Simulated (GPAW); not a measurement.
**N K-edge XANES of SrN2 (I4/mmm)**

Aim: the near-edge shape at the N K edge of SrN2 (I4/mmm), and what the core hole does to it.

Method: X-ray absorption from dipole matrix elements to empty bands, plane-wave PAW LDA, in GPAW 26.7.0.

This is a report of a sequence of runs, with most program output left out.

### Step 1. Starting point

It takes space group I4/mmm (No. 139, tetragonal). The conventional cell has a = 3.812 Å, b = 3.812 Å, c = 6.283 Å, α = 90.00°, β = 90.00°, γ = 90.00°. Nearest to Sr lie 10 N at 2.53 to 2.76 Å. Nearest to N lie 1 N at 1.23 Å and 5 Sr at 2.53 to 2.76 Å. Farther neighbours and most contacts between anions are not listed.

As a file:

```
Sr N
1.0
    -1.90595    1.90595    3.14130
     1.90595   -1.90595    3.14130
     1.90595    1.90595   -3.14130
Sr N
1 2
Direct
  0.00000 0.00000 0.00000
  0.59760 0.59760 0.00000
  0.40240 0.40240 0.00000
```

### Step 2. Ground state of the crystal

A plain self-consistent run shows whether there is a gap, which decides the set-up of the core-hole run.

Contents of scf.py:

```python
import numpy as np
from ase import Atoms
from ase.parallel import parprint, paropen
from gpaw import GPAW, PW, FermiDirac, Mixer, MixerDif, setup_paths
from gpaw.test import gen
setup_paths.insert(0, '.')
gen('N', name='nch1s', xcname='LDA', corehole=(1, 0, 0), write_xml=True)
from gpaw.mpi import world
world.barrier()

atoms = Atoms('SrN2',
    cell=[[-1.90595, 1.90595, 3.1413],
     [1.90595, -1.90595, 3.1413],
     [1.90595, 1.90595, -3.1413]],
    scaled_positions=[[0, 0, 0],
     [0.5976, 0.5976, 0],
     [0.4024, 0.4024, 0]],
    pbc=True)
atoms.calc = calc = GPAW(legacy_gpaw=True, mode=PW(500, force_complex_dtype=True), xc='LDA', setups={1: 'nch1s'},
    kpts={'size': (9, 9, 9), 'gamma': True}, occupations=FermiDirac(0.05),
    charge=0, mixer=Mixer(0.1, 5, 50), maxiter=150,
    convergence={'density': 0.0001, 'eigenstates': 1e-6}, txt='scf.txt')
energy = atoms.get_potential_energy() + calc.get_reference_energy()
ef = calc.get_fermi_level()
out = dict(energy=energy, fermi=ef, forces=atoms.get_forces().tolist())
parprint(f'all-electron energy {energy:.4f} eV, Fermi level {ef:.4f} eV')
ev = np.array([[calc.get_eigenvalues(k, s) for k in range(len(calc.get_ibz_k_points()))] for s in range(calc.get_number_of_spins())])
out['homo'], out['lumo'], out['counts'] = ev[ev < ef].max(), ev[ev > ef].min(), sorted(set((ev < ef).sum((0, 2)).tolist()))
out['filled'] = (ev[:, 0] < ef).sum(1).tolist()
import json
with paropen('out.json', 'w') as f:
    json.dump(out, f)
```

Started as:

```
> OMP_NUM_THREADS=1 mpirun -n 4 gpaw python scf.py
```

Elapsed: 9.9 s, on 4 MPI ranks of Intel Xeon Platinum 8488C (Sapphire Rapids), shared host; peak memory 0.18 GiB.

The mesh shows no gap, so the system is treated as a metal and the core electron is put at the Fermi level (neutral cell).

### Step 3. Spectrum without a core hole, N atom 2

Without a hole the spectrum is the empty density of states of the right symmetry on the absorber, weighted by matrix elements. It needs only the small cell and serves as the baseline. The data set with a hole of occupation 0 only carries the core orbital.

The absorber has 1 N at 1.23 Å, 1 Sr at 2.53 Å and 4 Sr at 2.76 Å (distorted octahedral, site symmetry 4mm).

Contents of xas.py:

```python
import numpy as np
from ase import Atoms
from ase.parallel import parprint, paropen
from gpaw import GPAW, PW, FermiDirac, Mixer, MixerDif, setup_paths
from gpaw.test import gen
setup_paths.insert(0, '.')
gen('N', name='nch1s', xcname='LDA', corehole=(1, 0, 0), write_xml=True)
from gpaw.mpi import world
world.barrier()

atoms = Atoms('SrN2',
    cell=[[-1.90595, 1.90595, 3.1413],
     [1.90595, -1.90595, 3.1413],
     [1.90595, 1.90595, -3.1413]],
    scaled_positions=[[0, 0, 0],
     [0.5976, 0.5976, 0],
     [0.4024, 0.4024, 0]],
    pbc=True)
atoms.calc = calc = GPAW(legacy_gpaw=True, mode=PW(500, force_complex_dtype=True), xc='LDA', setups={1: 'nch1s'},
    kpts={'size': (12, 12, 12), 'gamma': True}, occupations=FermiDirac(0.1),
    charge=0, mixer=Mixer(0.1, 5, 50), maxiter=150,
    convergence={'density': 0.0001, 'eigenstates': 1e-6}, txt='scf.txt')
energy = atoms.get_potential_energy() + calc.get_reference_energy()
ef = calc.get_fermi_level()
out = dict(energy=energy, fermi=ef, forces=atoms.get_forces().tolist())
parprint(f'all-electron energy {energy:.4f} eV, Fermi level {ef:.4f} eV')
ev = np.array([[calc.get_eigenvalues(k, s) for k in range(len(calc.get_ibz_k_points()))] for s in range(calc.get_number_of_spins())])
out['homo'], out['lumo'], out['counts'] = ev[ev < ef].max(), ev[ev > ef].min(), sorted(set((ev < ef).sum((0, 2)).tolist()))
out['filled'] = (ev[:, 0] < ef).sum(1).tolist()

from ase.units import Ha
from gpaw.xas import dipole_matrix_elements
nb = int(calc.get_number_of_electrons() / 2) + 30
top = nb
nscf = calc.fixed_density(kpts={'size': (7, 7, 7), 'gamma': True},
    convergence={'eigenstates': 1.0}, txt='nscf.txt')
nscf.diagonalize_full_hamiltonian(nbands=nb)
cell = atoms.cell.array
ops = [cell.T @ U.T @ np.linalg.inv(cell.T) for U in nscf.wfs.kd.symmetry.op_scc]
E = np.arange(-25, 34, 0.1)
fwhm = np.interp(E, [4, 25], [0.9, 3.5])
Y, X, zero, highest = 0, 0, 1e9, 1e9
for spin in range(nscf.get_number_of_spins()):
    wfs = nscf.wfs
    mine = wfs.bd.get_slice()  # this rank's bands
    A = dipole_matrix_elements(wfs.setups[1])
    eps = np.zeros((wfs.kd.nibzkpts, nb))
    d = np.zeros((3, A.shape[1], wfs.kd.nibzkpts, nb), complex)
    for kpt in wfs.kpt_u:
        if kpt.s == spin and 1 in kpt.P_ani:
            eps[kpt.k, mine] = kpt.eps_n * Ha
            d[:, :, kpt.k, mine] = (kpt.weight * wfs.nspins / 2) ** 0.5 * np.inner(A, kpt.P_ani[1])
    world.sum(eps)
    world.sum(d)
    T = np.einsum('amkn,bmkn->abkn', d, d.conj()).real
    T = sum(np.einsum('ai,ijkn,bj->abkn', R, T, R) for R in ops) / len(ops)
    empty = eps > ef
    zero, highest = min(zero, eps[empty].min()), min(highest, eps[:, top - 1].min())
    lines = [(eps, T, empty)] if spin == 0 else lines + [(eps, T, empty)]
for eps, T, empty in lines:
    f = np.einsum('aakn->akn', T).reshape(3, -1)
    x = eps.ravel() - zero
    w = np.interp(x, E, fwhm) / 2.35482
    g = np.exp(-0.5 * ((E[:, None] - x) / w) ** 2) / (w * (2 * np.pi) ** 0.5)
    Y = Y + (f * empty.ravel()) @ g.T
    X = X + (f * ~empty.ravel()) @ g.T
out.update(E=E.round(2).tolist(), xas=Y.tolist(), xes=X.tolist(), zero=zero, valid=highest - zero, nk=len(eps), nb=nb)
for i in range(0, len(E), 10):
    parprint(f'{E[i]:7.2f}', *(f'{v:10.3e}' for v in Y[:, i]))
import json
with paropen('out.json', 'w') as f:
    json.dump(out, f)
```

Started as:

```
> OMP_NUM_THREADS=1 mpirun -n 4 gpaw python xas.py
```

The job ended after 41 s (4 MPI ranks; peak memory 0.38 GiB; 2.7 min of CPU time).

The N K spectrum, N atom 2, no core hole (energy from the lowest empty level; intensity scaled to a mean of 1 over the first 20 eV; polarised curves are means over the symmetry-equivalent atoms):

```
E (eV)  isotropic  ε ⊥ c  ε ∥ c
  -2.0       0.00   0.00   0.00
  -1.0       0.02   0.02   0.00
   0.0       1.98   2.95   0.04
   1.0       2.70   4.04   0.02
   2.0       0.16   0.23   0.01
   3.0       0.28   0.39   0.07
   4.0       0.54   0.73   0.14
   5.0       0.99   1.38   0.20
   6.0       2.13   2.87   0.63
   7.0       1.43   1.69   0.90
   8.0       0.45   0.46   0.41
   9.0       0.37   0.42   0.28
  10.0       0.49   0.55   0.38
  11.0       0.71   0.69   0.74
  12.0       0.74   0.60   1.03
  13.0       0.67   0.36   1.29
  14.0       0.92   0.31   2.15
  15.0       1.20   0.40   2.79
  16.0       1.29   0.54   2.79
  17.0       1.23   0.67   2.36
  18.0       1.04   0.78   1.56
  19.0       0.90   0.89   0.92
  20.0       0.80   0.86   0.67
  21.0       0.64   0.65   0.61
  22.0       0.53   0.47   0.67
  23.0       0.56   0.42   0.83
  24.0       0.65   0.47   1.01
  25.0       0.76   0.56   1.16
  26.0       0.82   0.63   1.21
  27.0       0.80   0.65   1.11
  28.0       0.73   0.65   0.89
  29.0       0.66   0.65   0.68
  30.0       0.61   0.64   0.56
```

Main maxima below 24 eV (height): 0.6 eV (3.58), 6.2 eV (2.21), 11.6 eV (0.77) and 16.2 eV (1.29). A K edge sees empty p states on the absorber.

The same matrix elements for filled bands give the N K emission of N atom 2 (ground-state approximation; energy from the lowest empty level, largest value 1):

```
E (eV)  emission
-24.00      0.00
-23.25      0.01
-22.50      0.15
-21.75      0.05
-21.00      0.00
-20.25      0.00
-19.50      0.00
-18.75      0.00
-18.00      0.01
-17.25      0.02
-16.50      0.00
-15.75      0.00
-15.00      0.00
-14.25      0.00
-13.50      0.00
-12.75      0.00
-12.00      0.00
-11.25      0.02
-10.50      0.08
 -9.75      0.03
 -9.00      0.00
 -8.25      0.09
 -7.50      0.68
 -6.75      0.97
 -6.00      0.52
 -5.25      0.04
 -4.50      0.00
 -3.75      0.00
 -3.00      0.01
 -2.25      0.05
 -1.50      0.13
 -0.75      0.24
  0.00      0.17
  0.75      0.01
  1.50      0.00
  2.25      0.00
  3.00      0.00
```

Emission maxima: -22.4 eV (0.16), -10.4 eV (0.09), -7.0 eV (1.00) and -0.4 eV (0.25).

### Step 4. Reference energy of the supercell

The photon energy needs a difference of total energies, so the cell and mesh of the coming hole run are first run without a hole.

Edit scf.py of step 2 so:

```diff
@@ -10,12 +10,24 @@
 
-atoms = Atoms('SrN2',
-    cell=[[-1.90595, 1.90595, 3.1413],
-     [1.90595, -1.90595, 3.1413],
-     [1.90595, 1.90595, -3.1413]],
+atoms = Atoms('Sr5N10',
+    cell=[[0, 0, -6.2826],
+     [1.90595, 5.71785, -3.1413],
+     [5.71785, -1.90595, -3.1413]],
     scaled_positions=[[0, 0, 0],
-     [0.5976, 0.5976, 0],
-     [0.4024, 0.4024, 0]],
+     [0.2, 0.4, 0.2],
+     [0.6, 0.2, 0.6],
+     [0.4, 0.8, 0.4],
+     [0.8, 0.6, 0.8],
+     [0.4024, 0, 0],
+     [0.6024, 0.4, 0.2],
+     [0.0024, 0.2, 0.6],
+     [0.8024, 0.8, 0.4],
+     [0.2024, 0.6, 0.8],
+     [0.5976, 0, 0],
+     [0.7976, 0.4, 0.2],
+     [0.1976, 0.2, 0.6],
+     [0.9976, 0.8, 0.4],
+     [0.3976, 0.6, 0.8]],
     pbc=True)
-atoms.calc = calc = GPAW(legacy_gpaw=True, mode=PW(500, force_complex_dtype=True), xc='LDA', setups={1: 'nch1s'},
-    kpts={'size': (9, 9, 9), 'gamma': True}, occupations=FermiDirac(0.05),
+atoms.calc = calc = GPAW(legacy_gpaw=True, mode=PW(500, force_complex_dtype=True), xc='LDA', setups={5: 'nch1s'},
+    kpts={'size': (3, 3, 3), 'gamma': True}, occupations=FermiDirac(0.1),
     charge=0, mixer=Mixer(0.1, 5, 50), maxiter=150,
```

Started as:

```
> OMP_NUM_THREADS=1 mpirun -n 4 gpaw python scf.py
```

Elapsed: 16 s, on 4 MPI ranks; peak memory 0.25 GiB.

Reference energy: -446797.227 eV with the cores included.

### Step 5. Spectrum with XCH, N atom 2

The holes are 6.3 Å apart. In GPAW the data set carries the hole's charge, so charge=0 means a charged cell and charge=-1 a neutral one. The excited electron is kept in the cell, where it fills the lowest empty states and screens the hole. After the field has converged, empty bands are computed with the density fixed and the dipole matrix elements are summed.

Edit xas.py of step 3 so:

```diff
@@ -6,3 +6,3 @@
 setup_paths.insert(0, '.')
-gen('N', name='nch1s', xcname='LDA', corehole=(1, 0, 0), write_xml=True)
+gen('N', name='fch1s', xcname='LDA', corehole=(1, 0, 1), write_xml=True)
 from gpaw.mpi import world
@@ -10,13 +10,25 @@
 
-atoms = Atoms('SrN2',
-    cell=[[-1.90595, 1.90595, 3.1413],
-     [1.90595, -1.90595, 3.1413],
-     [1.90595, 1.90595, -3.1413]],
+atoms = Atoms('Sr5N10',
+    cell=[[0, 0, -6.2826],
+     [1.90595, 5.71785, -3.1413],
+     [5.71785, -1.90595, -3.1413]],
     scaled_positions=[[0, 0, 0],
-     [0.5976, 0.5976, 0],
-     [0.4024, 0.4024, 0]],
+     [0.2, 0.4, 0.2],
+     [0.6, 0.2, 0.6],
+     [0.4, 0.8, 0.4],
+     [0.8, 0.6, 0.8],
+     [0.4024, 0, 0],
+     [0.6024, 0.4, 0.2],
+     [0.0024, 0.2, 0.6],
+     [0.8024, 0.8, 0.4],
+     [0.2024, 0.6, 0.8],
+     [0.5976, 0, 0],
+     [0.7976, 0.4, 0.2],
+     [0.1976, 0.2, 0.6],
+     [0.9976, 0.8, 0.4],
+     [0.3976, 0.6, 0.8]],
     pbc=True)
-atoms.calc = calc = GPAW(legacy_gpaw=True, mode=PW(500, force_complex_dtype=True), xc='LDA', setups={1: 'nch1s'},
-    kpts={'size': (12, 12, 12), 'gamma': True}, occupations=FermiDirac(0.1),
-    charge=0, mixer=Mixer(0.1, 5, 50), maxiter=150,
+atoms.calc = calc = GPAW(legacy_gpaw=True, mode=PW(500, force_complex_dtype=True), xc='LDA', setups={5: 'fch1s'},
+    kpts={'size': (3, 3, 3), 'gamma': True}, occupations=FermiDirac(0.1),
+    charge=-1, mixer=Mixer(0.1, 5, 50), maxiter=150,
     convergence={'density': 0.0001, 'eigenstates': 1e-6}, txt='scf.txt')
@@ -32,10 +44,9 @@
 from gpaw.xas import dipole_matrix_elements
-nb = int(calc.get_number_of_electrons() / 2) + 30
-top = nb
-nscf = calc.fixed_density(kpts={'size': (7, 7, 7), 'gamma': True},
-    convergence={'eigenstates': 1.0}, txt='nscf.txt')
-nscf.diagonalize_full_hamiltonian(nbands=nb)
+nb = int(calc.get_number_of_electrons() / 2) + 138
+top, nb = nb, nb + 8 + nb // 12
+nscf = calc.fixed_density(kpts={'size': (4, 4, 4), 'gamma': True}, nbands=nb,
+    convergence={'bands': top, 'eigenstates': 5e-3}, maxiter=60, txt='nscf.txt')
 cell = atoms.cell.array
 ops = [cell.T @ U.T @ np.linalg.inv(cell.T) for U in nscf.wfs.kd.symmetry.op_scc]
-E = np.arange(-25, 34, 0.1)
+E = np.arange(-6, 34, 0.1)
 fwhm = np.interp(E, [4, 25], [0.9, 3.5])
@@ -45,3 +56,3 @@
     mine = wfs.bd.get_slice()  # this rank's bands
-    A = dipole_matrix_elements(wfs.setups[1])
+    A = dipole_matrix_elements(wfs.setups[5])
     eps = np.zeros((wfs.kd.nibzkpts, nb))
@@ -49,5 +60,5 @@
     for kpt in wfs.kpt_u:
-        if kpt.s == spin and 1 in kpt.P_ani:
+        if kpt.s == spin and 5 in kpt.P_ani:
             eps[kpt.k, mine] = kpt.eps_n * Ha
-            d[:, :, kpt.k, mine] = (kpt.weight * wfs.nspins / 2) ** 0.5 * np.inner(A, kpt.P_ani[1])
+            d[:, :, kpt.k, mine] = (kpt.weight * wfs.nspins / 2) ** 0.5 * np.inner(A, kpt.P_ani[5])
     world.sum(eps)
```

Started as:

```
> OMP_NUM_THREADS=1 mpirun -n 4 gpaw python xas.py
```

It took 78 s on 4 MPI ranks; peak memory 0.43 GiB; 5.2 min of CPU time.

The N K spectrum, N atom 2, excited-electron core hole (neutral cell) (energy from the lowest empty level; intensity scaled to a mean of 1 over the first 20 eV; polarised curves are means over the symmetry-equivalent atoms):

```
E (eV)  isotropic  ε ⊥ c  ε ∥ c
  -2.0       0.00   0.00   0.00
  -1.5       0.00   0.00   0.00
  -1.0       0.03   0.04   0.00
  -0.5       0.52   0.77   0.01
   0.0       2.24   3.35   0.04
   0.5       2.54   3.78   0.05
   1.0       1.04   1.55   0.01
   1.5       0.19   0.29   0.00
   2.0       0.06   0.08   0.02
   2.5       0.14   0.18   0.05
   3.0       0.33   0.44   0.10
   3.5       0.57   0.78   0.15
   4.0       0.72   0.99   0.17
   4.5       1.05   1.45   0.23
   5.0       1.56   2.16   0.37
   5.5       1.98   2.59   0.75
   6.0       2.01   2.28   1.49
   6.5       1.50   1.38   1.76
   7.0       0.83   0.66   1.16
   7.5       0.45   0.35   0.64
   8.0       0.34   0.25   0.51
   8.5       0.36   0.28   0.52
   9.0       0.45   0.36   0.62
   9.5       0.59   0.45   0.89
  10.0       0.79   0.53   1.32
  10.5       1.02   0.60   1.86
  11.0       1.21   0.65   2.34
  11.5       1.28   0.63   2.57
  12.0       1.22   0.53   2.60
  12.5       1.18   0.41   2.74
  13.0       1.29   0.31   3.23
  13.5       1.48   0.29   3.87
  14.0       1.60   0.32   4.17
  14.5       1.54   0.38   3.86
  15.0       1.34   0.46   3.09
  15.5       1.12   0.55   2.26
  16.0       0.98   0.64   1.64
  16.5       0.90   0.73   1.26
  17.0       0.86   0.79   1.01
  17.5       0.82   0.83   0.81
  18.0       0.80   0.87   0.65
  18.5       0.79   0.91   0.54
  19.0       0.78   0.94   0.47
  19.5       0.76   0.91   0.45
  20.0       0.71   0.83   0.46
  20.5       0.64   0.71   0.49
  21.0       0.57   0.59   0.54
  21.5       0.54   0.50   0.62
  22.0       0.55   0.45   0.73
  22.5       0.58   0.44   0.86
  23.0       0.63   0.46   0.99
  23.5       0.70   0.49   1.10
  24.0       0.75   0.54   1.18
  24.5       0.80   0.59   1.22
  25.0       0.83   0.64   1.21
  25.5       0.84   0.68   1.16
  26.0       0.83   0.71   1.06
  26.5       0.79   0.72   0.94
  27.0       0.75   0.72   0.81
  27.5       0.70   0.71   0.68
  28.0       0.66   0.70   0.57
  28.5       0.63   0.70   0.49
  29.0       0.60   0.69   0.43
```

Main maxima below 24 eV (height): 0.3 eV (2.78), 5.8 eV (2.06), 11.5 eV (1.28) and 14.1 eV (1.61). 

The total-energy difference is 402.44 eV. One term is added: -7.76 eV, since the hole is spin-paired here and a spin-polarised one costs that much less in the free atom (computed apart). The photon energy is then 394.68 eV. The functional leaves an error in such absolute values: in the free atom LDA prices this hole 3.5 eV below PBE (computed apart), and PBE is itself good to a few eV.

### Step 6. Spectrum with HCH, N atom 2

The holes are 6.3 Å apart. The data set carries half a charge, which charge=0 leaves uncompensated but for the background. Half a hole is Slater's transition state, a compromise that weakens the attraction. After the field has converged, empty bands are computed with the density fixed and the dipole matrix elements are summed.

Changed against the first core-hole run: core hole from full to half.

Edit xas.py of step 5 so:

```diff
@@ -6,3 +6,3 @@
 setup_paths.insert(0, '.')
-gen('N', name='fch1s', xcname='LDA', corehole=(1, 0, 1), write_xml=True)
+gen('N', name='hch1s', xcname='LDA', corehole=(1, 0, 0.5), write_xml=True)
 from gpaw.mpi import world
@@ -30,5 +30,5 @@
     pbc=True)
-atoms.calc = calc = GPAW(legacy_gpaw=True, mode=PW(500, force_complex_dtype=True), xc='LDA', setups={5: 'fch1s'},
+atoms.calc = calc = GPAW(legacy_gpaw=True, mode=PW(500, force_complex_dtype=True), xc='LDA', setups={5: 'hch1s'},
     kpts={'size': (3, 3, 3), 'gamma': True}, occupations=FermiDirac(0.1),
-    charge=-1, mixer=Mixer(0.1, 5, 50), maxiter=150,
+    charge=0, mixer=Mixer(0.1, 5, 50), maxiter=150,
     convergence={'density': 0.0001, 'eigenstates': 1e-6}, txt='scf.txt')
```

It took 77 s on 4 MPI ranks; peak memory 0.43 GiB.

```
E (eV)  first run  this run
  -2.0       0.00      0.00
  -1.0       0.03      0.01
   0.0       2.24      2.00
   1.0       1.04      1.99
   2.0       0.06      0.08
   3.0       0.33      0.24
   4.0       0.72      0.59
   5.0       1.56      1.16
   6.0       2.01      2.09
   7.0       0.83      1.21
   8.0       0.34      0.40
   9.0       0.45      0.37
  10.0       0.79      0.55
  11.0       1.21      0.85
  12.0       1.22      0.96
  13.0       1.29      0.93
  14.0       1.60      1.29
  15.0       1.34      1.45
  16.0       0.98      1.26
  17.0       0.86      1.05
  18.0       0.80      0.87
  19.0       0.78      0.80
  20.0       0.71      0.74
  21.0       0.57      0.60
  22.0       0.55      0.53
  23.0       0.63      0.57
  24.0       0.75      0.68
  25.0       0.83      0.78
  26.0       0.83      0.82
  27.0       0.75      0.78
  28.0       0.66      0.69
  29.0       0.60      0.62
```

Against the first run the r.m.s. difference is 25 %. The highest intensity below 16 eV goes from 0.3 eV (2.78) to 0.5 eV (3.39).

### Step 7. Supercell without a hole, the energy reference

The cell and mesh change for the next run, so it gets a reference energy of its own.

Edit scf.py of step 4 so:

```diff
@@ -10,24 +10,15 @@
 
-atoms = Atoms('Sr5N10',
-    cell=[[0, 0, -6.2826],
-     [1.90595, 5.71785, -3.1413],
-     [5.71785, -1.90595, -3.1413]],
+atoms = Atoms('Sr2N4',
+    cell=[[-1.90595, 1.90595, 3.1413],
+     [1.90595, -1.90595, 3.1413],
+     [3.8119, 3.8119, 0]],
     scaled_positions=[[0, 0, 0],
-     [0.2, 0.4, 0.2],
-     [0.6, 0.2, 0.6],
-     [0.4, 0.8, 0.4],
-     [0.8, 0.6, 0.8],
-     [0.4024, 0, 0],
-     [0.6024, 0.4, 0.2],
-     [0.0024, 0.2, 0.6],
-     [0.8024, 0.8, 0.4],
-     [0.2024, 0.6, 0.8],
-     [0.5976, 0, 0],
-     [0.7976, 0.4, 0.2],
-     [0.1976, 0.2, 0.6],
-     [0.9976, 0.8, 0.4],
-     [0.3976, 0.6, 0.8]],
+     [0.5, 0.5, 0.5],
+     [0.5976, 0.5976, 0],
+     [0.0976, 0.0976, 0.5],
+     [0.4024, 0.4024, 0],
+     [0.9024, 0.9024, 0.5]],
     pbc=True)
-atoms.calc = calc = GPAW(legacy_gpaw=True, mode=PW(500, force_complex_dtype=True), xc='LDA', setups={5: 'nch1s'},
-    kpts={'size': (3, 3, 3), 'gamma': True}, occupations=FermiDirac(0.1),
+atoms.calc = calc = GPAW(legacy_gpaw=True, mode=PW(500, force_complex_dtype=True), xc='LDA', setups={2: 'nch1s'},
+    kpts={'size': (4, 4, 3), 'gamma': True}, occupations=FermiDirac(0.1),
     charge=0, mixer=Mixer(0.1, 5, 50), maxiter=150,
```

Started as:

```
> OMP_NUM_THREADS=1 mpirun -n 4 gpaw python scf.py
```

Run time: 7.9 s. Hardware: 4 MPI ranks; peak memory 0.19 GiB; 31 s of CPU time.

(Continued in part 2 of 2.)

[Logs are printed without paths, hosts, clocks, repeated set-up lines and the standing remarks that a program may print on its own settings, such as how far it seeks lower states.]

[Hosts, paths, dates, database ids (printed as entryN), source tags and the programs' standing remarks are cut or masked in the printed files.]

[Lists of maxima count a maximum above −3 eV only where it reaches 4 % of the highest in the window and stands out from its surroundings by 2 % of it (1.5 % where it reaches 55 %); shoulders and weaker maxima are passed over, and of the rest the first, up to two pre-edge ones and the few strongest are named.]
